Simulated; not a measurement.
# AlRu (Pm-3m): free strain along [010] against strain, fitted and tested on a withheld row

System: AlRu (Pm-3m), 1 Al and 1 Ru in the cell. From the study “AlRu (Pm-3m): modes against uniaxial strain along [001]”.

Method: DFT LDA, scalar-relativistic, plane waves, PAW; PAW set soft_1. Settings shared by all rows: cutoff 420 eV. The runs are without spin polarisation, although the cell has an odd electron count. The PAW files were made for PBE; the program adapts parts of them to the functional of the run, but their partial waves stay those of PBE, an approximation that was not tested in this session. Only the zone centre was solved, so an instability at another wavevector cannot show here.

Stress is positive in compression; energies are extrapolated to zero smearing, and E0 is that at rest; the edges not held and the atoms are relaxed in each cell; all runs use 16×16×16 k points and Methfessel-Paxton smearing of 0.2 eV.

Computed values, one withheld:

```csv
strain (%),free strain along [010] (%)
-4,1.358
-3,1.009
-2,0.665
-1,0.329
0,0.000
1,-0.318
2,-0.634
3,-0.942
4,?
```

Fit the rows given and predict the free strain along [010] at strain = 4 %.

**Law.** A free edge answers a strain in proportion at first, so a cubic holds the ratio and its change. In symbols, y = c0 + c1 x + c2 x² + c3 x³, both in %, with free strain along [010] in %.

**Fit.** Least squares on 8 rows gives c0 = 0.0014372, c1 = -0.32455, c2 = 0.003513 and c3 = -4.2929e-5.

```csv
strain (%),computed,fit,computed − fit
-4,1.358,1.3586,-0.0006
-3,1.009,1.0079,0.0011
-2,0.665,0.6649,0.0001
-1,0.329,0.3295,-0.0005
0,0.000,0.0014,-0.0014
1,-0.318,-0.3196,0.0016
2,-0.634,-0.6340,0.0000
3,-0.942,-0.9418,-0.0002
```

At zero strain the ratio is −c1 = 0.325, the Poisson ratio for this pair of directions.

**Prediction.** At strain = 4 % the law predicts -1.2433 %. The computed value is -1.244 %, within one unit of its last digit of the prediction. The row lies beyond the fitted rows, so this is an extrapolation. The miss is of the size of the rounding of the printed values.

Measured cost of this study's runs, whether or not they are used above (LDA, AlRu, 2 atoms, cutoff 420 eV), all on 4 threads of Arm Neoverse V1, shared host:

| run | k-mesh | runs | wall time |
| --- | --- | --- | --- |
| cell relaxation | 6×6×6 | 1 | 1.1 s |
| cell relaxation | 14×14×14 | 1 | 2.3 s |
| cell relaxation | 16×16×16 | 9 | 2.8 to 12 s each |
| DFPT phonons | 16×16×16 | 9 | 8.8 to 26 s each |

[Logs are printed without paths, hosts, clocks, repeated set-up lines and the standing remarks that a program may print on its own settings, such as how far it seeks lower states.]

[Hosts, paths, dates, database ids (printed as entryN), source tags and the programs' standing remarks are cut or masked in the printed files.]
